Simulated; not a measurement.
# Bilayer T-TaS2: surface electronic structure, part 4 of 4

How far below the vacuum do the levels of bilayer T-TaS2 lie, and where along the normal do they sit? The plain 1×1 cell leaves out the charge-density wave that the real sheet forms. Spin–orbit coupling is left out of the bands unless a step names it.

DFT, LDA, plane-wave PAW, default files, scalar-relativistic.

So far, work function, upper face (eV): step 3 (relaxing the atoms) 5.36; step 4 (bands by layer) 5.36.

## Step 5: Before relaxation

The unrelaxed cell shows how much of the result comes from relaxation.

File input.yaml:

```yaml
crystal:
  lattice:
    - [3.381812469, 0.0, 0.0]
    - [-1.690906234, 2.928735509, 0.0]
    - [0.0, 0.0, 24.3797108301]
  atoms:
    - { symbol: S, position: [0.333333333, 0.666666667, 0.692367147] }
    - { symbol: Ta, position: [0.666666667, 0.333333333, 0.630242032] }
    - { symbol: S, position: [0.0, 0.0, 0.56807223] }
    - { symbol: S, position: [0.666666667, 0.333333333, 0.43192777] }
    - { symbol: Ta, position: [0.0, 0.0, 0.369757968] }
    - { symbol: S, position: [0.333333333, 0.666666667, 0.307632853] }
kpoints:
  mp_grid: { grid: [12, 12, 1] }
scf:
  occupations: { method: fermi_dirac, width: 0.05 }
  n_extra_bands: 8
hamiltonian:
  xc: lda
  pseudopotentials: { kind: paw }
output:
  forces: true
  write_potential: true
  volumetric_format: []
  efg: { contact_densities: true }
  dos:
    projected: true
    de: 0.05
    e_range: [-30, 12]
    method: { smearing: { sigma: 0.15, scheme: gaussian } }
  eigenstates:
    kpoints:
      - [0.33333333, 0.33333333, 0.0]
      - [0.31666667, 0.31666667, 0.0]
      - [0.3, 0.3, 0.0]
      - [0.28333333, 0.28333333, 0.0]
      - [0.26666667, 0.26666667, 0.0]
      - [0.25, 0.25, 0.0]
      # [... 40 more points ...]
      - [0.36666667, 0.26666667, 0.0]
      - [0.35, 0.3, 0.0]
    e_range: [-8.0, 4.0]
    unfold:
      supercell_matrix: [[1, 0, 0], [0, 1, 0], [0, 0, 1]]
      layers:
        axis: 3
        edges: [0.143562, 0.400843, 0.453395, 0.546605, 0.599157, 0.856438]
```

Command:

```sh
> dft run input.yaml --threads 2 --pin off --max-ram 4096MiB --backend cpu --events-out ev --progress --plain --runs-dir out
```

Numbers of over 12 decimals in the logs are rounded to 6 here.

Output:

```text
[...]
Crystal: 6 atoms, lattice volume = 241.467 Å³
Basis set: ecut = 420 eV, 4761 PW (Γ)
Bands: 33, of which v1, the nominal top of the filled ones, is band 25 counted from 1 (24 counted from 0)
Symmetry: 12 space group operations
[...]
k-points: 19 of 144
[...]
SCF iter   1: F=—  HF=-22849.694141 eV  |F-HF|=—  |Δ(HF+E_count)|=         —  Δρ=6.07e-3  dr2=1.99e-1  ethr=1.77e-3  ⟨swp⟩=8.4  Hψ=3260  notcnv=0  defer=5
[...]
SCF iter   7: F=-22849.661184 eV  HF=-22849.661184 eV  |F-HF|=5.55e-9  |Δ(HF+E_count)|=   1.26e-7  Δρ=1.70e-6  dr2=4.24e-9  ethr=2.00e-10  ⟨swp⟩=17.1  Hψ=5406  notcnv=0
SCF 1 converged in 7 iterations: F = -22849.661184 eV  dr2 = 4.24e-9
[...]
SCF converged after 7 iterations
Free energy (F): -22849.661184 eV
[...]
Internal energy: -22849.635330 eV  (E = F + TS)
E sigma→0 (E₀):  -22849.648257 eV
Entropy (-TS):   -0.025855 eV (-4.309 meV/atom)
Fermi energy:    2.121113 eV
[...]
--- Forces (eV/Å), atoms counted from 1 ---
  atom   1  S     -0.00000000    -0.00000000    -0.36162675
  atom   2  Ta    -0.00000000    -0.00000000    -0.03406454
  atom   3  S      0.00000000     0.00000000     0.29437218
  atom   4  S     -0.00000000    -0.00000000    -0.29437218
  atom   5  Ta     0.00000000     0.00000000     0.03406454
  atom   6  S      0.00000000     0.00000000     0.36162675
  max |Σ_I F_I| component: 0.00e0 eV/Å
[...]
atom   1  S  V_zz =    -1.845816   η = 0.0000   by run symmetry: allowed
            electrostatic potential = -1628.328377 V   contact ρ = 19606.234759 e/Å³
  atom   2  Ta V_zz =   -17.360640   η = 0.0000   by run symmetry: allowed
            electrostatic potential = -14478.734621 V   contact ρ = 8123675.469878 e/Å³
  atom   3  S  V_zz =    -1.414431   η = 0.0000   by run symmetry: allowed
            electrostatic potential = -1628.292009 V   contact ρ = 19606.353927 e/Å³
  atom   4  S  V_zz =    -1.414431   η = 0.0000   by run symmetry: allowed
            electrostatic potential = -1628.292009 V   contact ρ = 19606.353927 e/Å³
  atom   5  Ta V_zz =   -17.360640   η = 0.0000   by run symmetry: allowed
            electrostatic potential = -14478.734621 V   contact ρ = 8123675.469878 e/Å³
  atom   6  S  V_zz =    -1.845816   η = 0.0000   by run symmetry: allowed
            electrostatic potential = -1628.328377 V   contact ρ = 19606.234759 e/Å³
--- Band table (eV; the first three rows and the last of 19) ---
  k-point 0: bands = [... 21 lower, 1.3466, 1.3797, 1.3797, 2.1505, 2.1505, 2.1565, 2.1565, 2.4325, ... 4 higher]
  k-point 1: bands = [... 21 lower, 0.5741, 0.9271, 0.9599, 2.2046, 2.2618, 2.5922, 2.6114, 2.7249, ... 4 higher]
  k-point 2: bands = [... 21 lower, 0.3804, 0.3967, 0.4320, 1.9497, 2.0377, 3.1787, 3.1936, 3.2224, ... 4 higher]
  k-point 18: bands = [... 21 lower, -1.4077, -1.1480, -1.1480, 3.3399, 3.3399, 3.6292, 3.7334, 3.7334, ... 4 higher]
```

Run time: 14 s. Hardware: 2 threads of Intel Xeon Platinum 8259CL at 2.50GHz (Skylake/Cascade Lake), shared host; peak memory 0.64 GiB.

Numbers from this step:

```
free energy                                    : -22849.6612 eV
energy at zero smearing                        : -22849.6483 eV
smearing term TS                               : 0.02585 eV
Fermi energy                                   : 2.121 eV
share of occupied states in no projected shell : 0.0112 of the occupied states in the window
DOS at the Fermi level                         : 3.171 states/eV/cell
work function, upper face                      : 5.314 eV
work function, lower face                      : 5.314 eV
```

A(k,E), total over k along the path and E. Zero: Fermi level.

Ten even steps from '_' (0.08 eV⁻¹) to '@' (6.08 eV⁻¹), each cell a mean:
```
..----....::--::..________________..::==**++==--====****--..
##==....____..::--..__________..::++**++::..______....--##%%
****++--::......----::..__..::==**++::..______________..--**
..--==**++========++++==----++**::..__________________::--..
______..--======++**%%@@##%%**--..__________________::--..__
__________......::::::==##++----==::..____________::::______
____________________..--##==......------::......::::________
__________________..--##++##==........::----====::__________
____________..::::==**::..::++++==::........::::..__________
________..--==--++**++::::::==++++####++========::__________
____..::--::..--++++--::....::++::::--++==------==--::..____
::--==--::..======::..::::::....--......::--==--==**++==--::
%%##++--==##**==::......::......==--::::::::......--++++##%%
******%%%%==::--====++**##**++====**++==++****++++**####****
..::++**++====--::--==------==--::::========++++++++++++::..
--====::::==++====--..______..::======++----==++====----==--
@@**++++**##**++--..__________..::====------::....::--==**@@
==++======::..::--::::......::::------==::..________..::====
__......________..::::--::--::::..____..--::..____..::--::..
______________________......______________::--------::..____
____________________________________________......__________
____________________________________________________________
```
Columns: k along the path (Å⁻¹) from 0 to 2.93; rows upwards: E (eV) from -7.7 to 2.34.

Peaks of A(k,E) at the labelled points: for each region the eleven nearest the zero at most, each over 6 % of that point's highest, and the highest may be left out; weight and spread sum the levels within three half widths or 0.3 eV, so near peaks share levels. Peaks of the spectral function, the first 40 of 52 rows:

```tsv
point	weight on	E (eV)	A (1/eV)	weight near the peak	rms spread of levels (eV)
K	total	-5.28	7.913	6	0.102
K	total	-3.58	6.726	6	0.167
K	total	1.6	6.46	6	0.193
K	top	-5.26	2.478	1.825	0.097
K	top	-3.54	2.35	1.897	0.145
K	top	1.28	1.973	2.441	0.195
K	top	1.6	2.586	2.441	0.195
K	middle	-5.34	0.334	0.246	0.104
K	middle	-3.66	0.924	0.774	0.186
K	middle	1.58	0.413	0.294	0.105
Γ	total	-6.34	2.008	2	0.194
Γ	total	-6	2.03	2	0.194
Γ	total	-3.92	6.517	4	0.004
Γ	total	-2.92	2.048	1	0
Γ	total	-2.16	1.982	1	0
Γ	total	-0.76	6.868	4	0.017
Γ	total	0.04	7.481	5	0.112
Γ	top	-6.34	0.695	0.72	0.193
Γ	top	-6	0.758	0.72	0.193
Γ	top	-3.92	2.391	1.472	0.004
Γ	top	-2.92	0.634	0.299	0
Γ	top	-2.16	0.629	0.316	0
Γ	top	-0.76	1.907	1.07	0.017
Γ	top	0.04	3.026	2.031	0.106
Γ	middle	-6.36	0.325	0.28	0.185
Γ	middle	-6.02	0.227	0.28	0.185
Γ	middle	-3.9	0.115	0.058	0.004
Γ	middle	-2.92	0.382	0.224	0
Γ	middle	-2.16	0.282	0.156	0
Γ	middle	-0.76	0.341	0.203	0.017
Γ	middle	0.32	0.222	0.236	0.225
Γ	middle	0.66	0.237	0.214	0.185
M	total	-6.72	3.166	2	0.037
M	total	-4.78	3.727	3	0.204
M	total	-3.94	4.525	4	0.194
M	total	-2.76	3.565	2	0.026
M	total	-1.96	3.529	2	0.033
M	total	-1.06	3.136	2	0.064
M	total	2.32	3.624	4	0.263
M	top	-6.72	1.005	0.635	0.037
```

Maxima picked by a test of local sharpness, so broad peaks and shoulders can be missing; peaks within 0.45 eV of a curve's cut are left out. Valence peaks, by row:

```tsv
photon energy (eV)	binding energy (eV)	height (% of the maximum within 13 eV)	main shell	its share (%)
100	12.95	67.25	S 3s	91.12
100	5	71.95	S 3p	80.85
100	3.85	100	S 3p	76.38
100	2.6	76.49	S 3p	89.38
100	0.45	23.12	S 3p	50.38
1487	12.95	100	S 3s	85.52
1487	5.05	52.69	Ta 5d	58.76
1487	3.85	84.52	Ta 5d	67
1487	2.6	39.74	S 3p	48.76
1487	0.4	36.23	Ta 5d	87.77
5415	12.95	100	S 3s	85.32
5415	5.05	39.37	Ta 5d	73.14
5415	3.85	64.69	Ta 5d	81.41
5415	2.6	24.24	Ta 5d	63.69
5415	0.4	31.85	Ta 5d	92.85
```

From the Fermi level. Planar mean, electrostatic potential against z:

z (Å), planar mean, electrostatic potential (eV) and a bar from the least value:
```
      0.0        5.3 ##############################
      0.5        5.3 ##############################
      1.0        5.3 ##############################
      1.5        5.3 ##############################
      2.0        5.3 ##############################
      2.5        5.3 ##############################
      3.0        5.3 ##############################
      3.5        5.3 ##############################
      4.0        5.3 ##############################
      4.5        5.3 ##############################
      5.0        5.3 ##############################
      5.5        5.2 ##############################
      6.0        4.9 #############################
      6.5        3.4 ###########################
      7.0       -3.0 ##################
      7.5       -7.0 #############
      8.0       -7.2 #############
      8.5      -10.2 ########
      9.0      -16.1 
      9.5      -10.7 ########
     10.0       -7.1 #############
     10.5       -7.1 #############
     11.0       -3.4 ##################
     11.5        3.2 ###########################
     12.0        4.8 #############################
     12.5        4.7 #############################
     13.0        2.2 ##########################
     13.5       -4.9 ################
     14.0       -7.3 ############
     14.5       -7.0 #############
     15.0      -12.7 #####
     15.5      -15.6 #
     16.0       -8.5 ###########
     16.5       -7.4 ############
     17.0       -6.6 #############
     17.5       -1.1 #####################
     18.0        4.0 ############################
     18.5        5.0 ##############################
     19.0        5.3 ##############################
     19.5        5.3 ##############################
     20.0        5.3 ##############################
     20.5        5.3 ##############################
     21.0        5.3 ##############################
     21.5        5.3 ##############################
     22.0        5.3 ##############################
     22.5        5.3 ##############################
     23.0        5.3 ##############################
     23.5        5.3 ##############################
     24.0        5.3 ##############################
```

Spectra as before, but with a recipe of its own (widths, and in some runs the light), which changes peak heights and what is resolved: Gaussian 0.45 eV, Lorentzian 0.05 eV plus 0.05 times the binding energy, linear light, analyser at 10°, emission 0° from the normal, Fermi edge at 300 K; some photon energies differ too.

Levels are drawn here with a half width of 0.2 eV, so heights of A(k,E) don't compare between steps with other widths.

The two runs compared:

```tsv
quantity	this run	base run	difference
work function, upper face (eV)	5.3136	5.3621	-0.0485
work function, lower face (eV)	5.3136	5.3621	-0.0485
DOS at the Fermi level (states/eV/cell)	3.1714	2.6944	0.477
```

One result that differs is the work function, upper face, 5.31 eV against 5.36 eV.

## Step 6: Other settings: hamiltonian.hubbard

This step: DFT, LDA, plane-wave PAW, default files, scalar-relativistic; changed: hamiltonian.hubbard = {"sites": [{"species": "Ta", "l": "d", "u_eff": 8.0}], "double_counting": "fll"}.

Some settings are changed to see whether the read-outs move.

File input.yaml:

```yaml
crystal:
  lattice:
    - [3.2550490405, -3.0e-10, 0.0]
    - [-1.62752452, 2.8189551597, 0.0]
    - [0.0, 0.0, 24.3797108301]
  atoms:
    - { symbol: S, position: [0.3333333333, 0.6666666667, 0.6804592873] }
    - { symbol: Ta, position: [0.6666666667, 0.3333333333, 0.6170298502] }
    - { symbol: S, position: [0.0, 0.0, 0.5538581543] }
    - { symbol: S, position: [0.6666666667, 0.3333333333, 0.4461418457] }
    - { symbol: Ta, position: [0.0, 0.0, 0.3829701498] }
    - { symbol: S, position: [0.3333333333, 0.6666666667, 0.3195407127] }
kpoints:
  mp_grid: { grid: [12, 12, 1] }
scf:
  occupations: { method: fermi_dirac, width: 0.05 }
  n_extra_bands: 8
hamiltonian:
  xc: lda
  pseudopotentials: { kind: paw }
  hubbard: { sites: [{ species: Ta, l: d, u_eff: 8.0 }], double_counting: fll }
output:
  forces: true
  write_potential: true
  volumetric_format: []
  dos:
    projected: true
    de: 0.05
    e_range: [-30, 12]
    method: { smearing: { sigma: 0.15, scheme: gaussian } }
```

Output:

```text
S: projections on atomic orbitals take those of the free atom [Ne] 3s2 3p4, of charge +0.00 (hamiltonian.pseudopotentials.projection_atoms); the dataset's partial waves leave at most 1.6e-7 of an orbital's norm unspanned inside its sphere
Ta: projections on atomic orbitals take those of the free atom [Kr 4d10 4f14] 5s2 5p6 5d3 6s2, of charge +0.00 (hamiltonian.pseudopotentials.projection_atoms); the dataset's partial waves leave at most 6.0e-5 of an orbital's norm unspanned inside its sphere
[...]
Crystal: 6 atoms, lattice volume = 223.704 Å³
Basis set: ecut = 420 eV, 4449 PW (Γ)
Bands: 33, of which v1, the nominal top of the filled ones, is band 25 counted from 1 (24 counted from 0)
Symmetry: 12 space group operations
[...]
k-points: 19 of 144
[...]
SCF iter   1: F=—  HF=-22832.702905 eV  |F-HF|=—  |Δ(HF+E_count)|=         —  Δρ=4.70e-2  dr2=7.51e0  ethr=3.10e-3  ⟨swp⟩=9.3  Hψ=3559  notcnv=0  defer=3
[...]
SCF iter  11: F=-22830.826468 eV  HF=-22830.826468 eV  |F-HF|=1.59e-8  |Δ(HF+E_count)|=   9.78e-7  Δρ=4.62e-6  dr2=3.76e-8  ethr=2.00e-10  ⟨swp⟩=18.2  Hψ=6474  notcnv=0
SCF 1 converged in 11 iterations: F = -22830.826468 eV  dr2 = 3.76e-8
[...]
SCF converged after 11 iterations
Free energy (F): -22830.826468 eV
[...]
Internal energy: -22830.806057 eV  (E = F + TS)
E sigma→0 (E₀):  -22830.816263 eV
Entropy (-TS):   -0.020410 eV (-3.402 meV/atom)
Fermi energy:    3.043084 eV
[...]
--- Forces (eV/Å), atoms counted from 1 ---
  atom   1  S     -0.00000000    -0.00000000     0.32182807
  atom   2  Ta     0.00000000     0.00000000     0.09128451
  atom   3  S      0.00000000     0.00000000    -0.17812184
  atom   4  S     -0.00000000    -0.00000000     0.17812184
  atom   5  Ta    -0.00000000     0.00000000    -0.09128451
  atom   6  S      0.00000000     0.00000000    -0.32182807
  max |Σ_I F_I| component: 2.31e-18 eV/Å
--- Band table (eV; the first three rows and the last of 19) ---
  k-point 0: bands = [... 21 lower, 2.1992, 2.3402, 2.3402, 3.1992, 3.3018, 3.3018, 3.3198, 3.3198, ... 4 higher]
  k-point 1: bands = [... 21 lower, 1.5013, 1.7914, 1.9306, 3.1754, 3.3570, 3.6466, 3.7236, 3.7953, ... 4 higher]
  k-point 2: bands = [... 21 lower, 1.1028, 1.2459, 1.3931, 2.8883, 3.0880, 4.0620, 4.3641, 4.4700, ... 4 higher]
  k-point 18: bands = [... 21 lower, -0.8268, -0.3753, -0.3753, 4.3031, 4.6760, 4.6760, 4.9880, 4.9960, ... 4 higher]
Occupation matrices written to <dir>
```

Run time: 7.6 s. Hardware: 2 threads; peak memory 0.6 GiB; 15 s of CPU time.

Numbers from this step:

```
free energy                                    : -22830.8265 eV
energy at zero smearing                        : -22830.8163 eV
smearing term TS                               : 0.02041 eV
Fermi energy                                   : 3.043 eV
share of occupied states in no projected shell : 0.0125 of the occupied states in the window
DOS at the Fermi level                         : 2.51 states/eV/cell
work function, upper face                      : 5.044 eV
work function, lower face                      : 5.044 eV
```

Maxima picked by a test of local sharpness, so broad peaks and shoulders can be missing; peaks within 0.45 eV of a curve's cut are left out. Valence peaks, by row:

```tsv
photon energy (eV)	binding energy (eV)	height (% of the maximum within 13 eV)	main shell	its share (%)
60	13.35	64.78	S 3s	71.46
60	5.6	66.9	S 3p	58.29
60	4.95	62.87	S 3p	52.09
60	4.15	100	Ta 5d	48.97
60	2.9	60.64	S 3p	71.73
60	0.15	36.95	Ta 5d	82.33
600	13.35	111.8	S 3s	86.8
600	5.6	71.73	S 3p	65.81
600	4.95	65.37	S 3p	61.04
600	4.15	100	S 3p	57.18
600	2.9	68.18	S 3p	77.54
600	0.2	30.65	Ta 5d	72.41
1487	13.35	123.9	S 3s	80.51
1487	5.6	62.51	Ta 5d	52.43
1487	4.95	61.33	Ta 5d	59.31
1487	3.95	100	Ta 5d	66.23
1487	2.9	50.1	S 3p	51.32
1487	0.15	44.34	Ta 5d	89.74
8048	13.35	136.3	S 3s	81.78
8048	5.6	46.21	Ta 5d	66.16
8048	4.9	46.42	Ta 5d	73.25
8048	3.95	76.94	Ta 5d	80.3
8048	2.9	30.67	Ta 5d	60.41
8048	0.15	39.38	Ta 5d	94.24
```

Spectra as before, but with a recipe of its own (widths, and in some runs the light), which changes peak heights and what is resolved: Gaussian 0.2 eV, Lorentzian 0.05 eV plus 0.03 times the binding energy, unpolarised light, analyser at 60°, emission 30° from the normal, Fermi edge at 300 K; some photon energies differ too.

The two runs compared:

```tsv
quantity	this run	base run	difference
work function, upper face (eV)	5.0443	5.3621	-0.318
work function, lower face (eV)	5.0443	5.3621	-0.318
DOS at the Fermi level (states/eV/cell)	2.51	2.6944	-0.184
```

The two runs differ clearly in the work function, upper face: 5.04 eV against 5.36 eV.

The work function move by 0.32 eV at most against the base run.

## Step 7: Summary of results

- work function: 5.36 eV

The Fermi level of bilayer T-TaS2 lies 5.36 eV below the vacuum. At 1486.7 eV the valence spectrum has its highest listed peaks within 13 eV at 2.5 eV (mixed, S 3p leading), 3.7 eV (Ta 5d), 4.7 eV (Ta 5d), 5.3 eV (Ta 5d) and 6.0 eV (Ta 5d), and the deeper S 3s line at 13.1 eV is higher still. The shell named is the one with most of the intensity, cross sections included, not always the one with most states there. With the starting cell and positions, the work function moves from 5.36 to 5.31 eV. The run has no spin polarisation and ends without a clear gap; magnetic or distorted states weren't searched for. The structure comes from a computed Materials Project entry, not from a measurement. This material forms a charge-density wave below an ordering temperature, which the 1×1 cell can't hold. Small or evenly spaced maxima in the DOS and spectra can be ripples of the k-mesh. Spin–orbit coupling is left out, which matters for the heavy atoms here.

[Logs are printed without paths, hosts, clocks, repeated set-up lines and the standing remarks that a program may print on its own settings, such as how far it seeks lower states.]

[Hosts, paths, dates, database ids (printed as entryN), source tags and the programs' standing remarks are cut or masked in the printed files.]

[Maps of the electrostatic potential energy from the program leave out the sawtooth potential of an applied field or a dipole correction, so their vacuum need not be flat; work functions include it.]
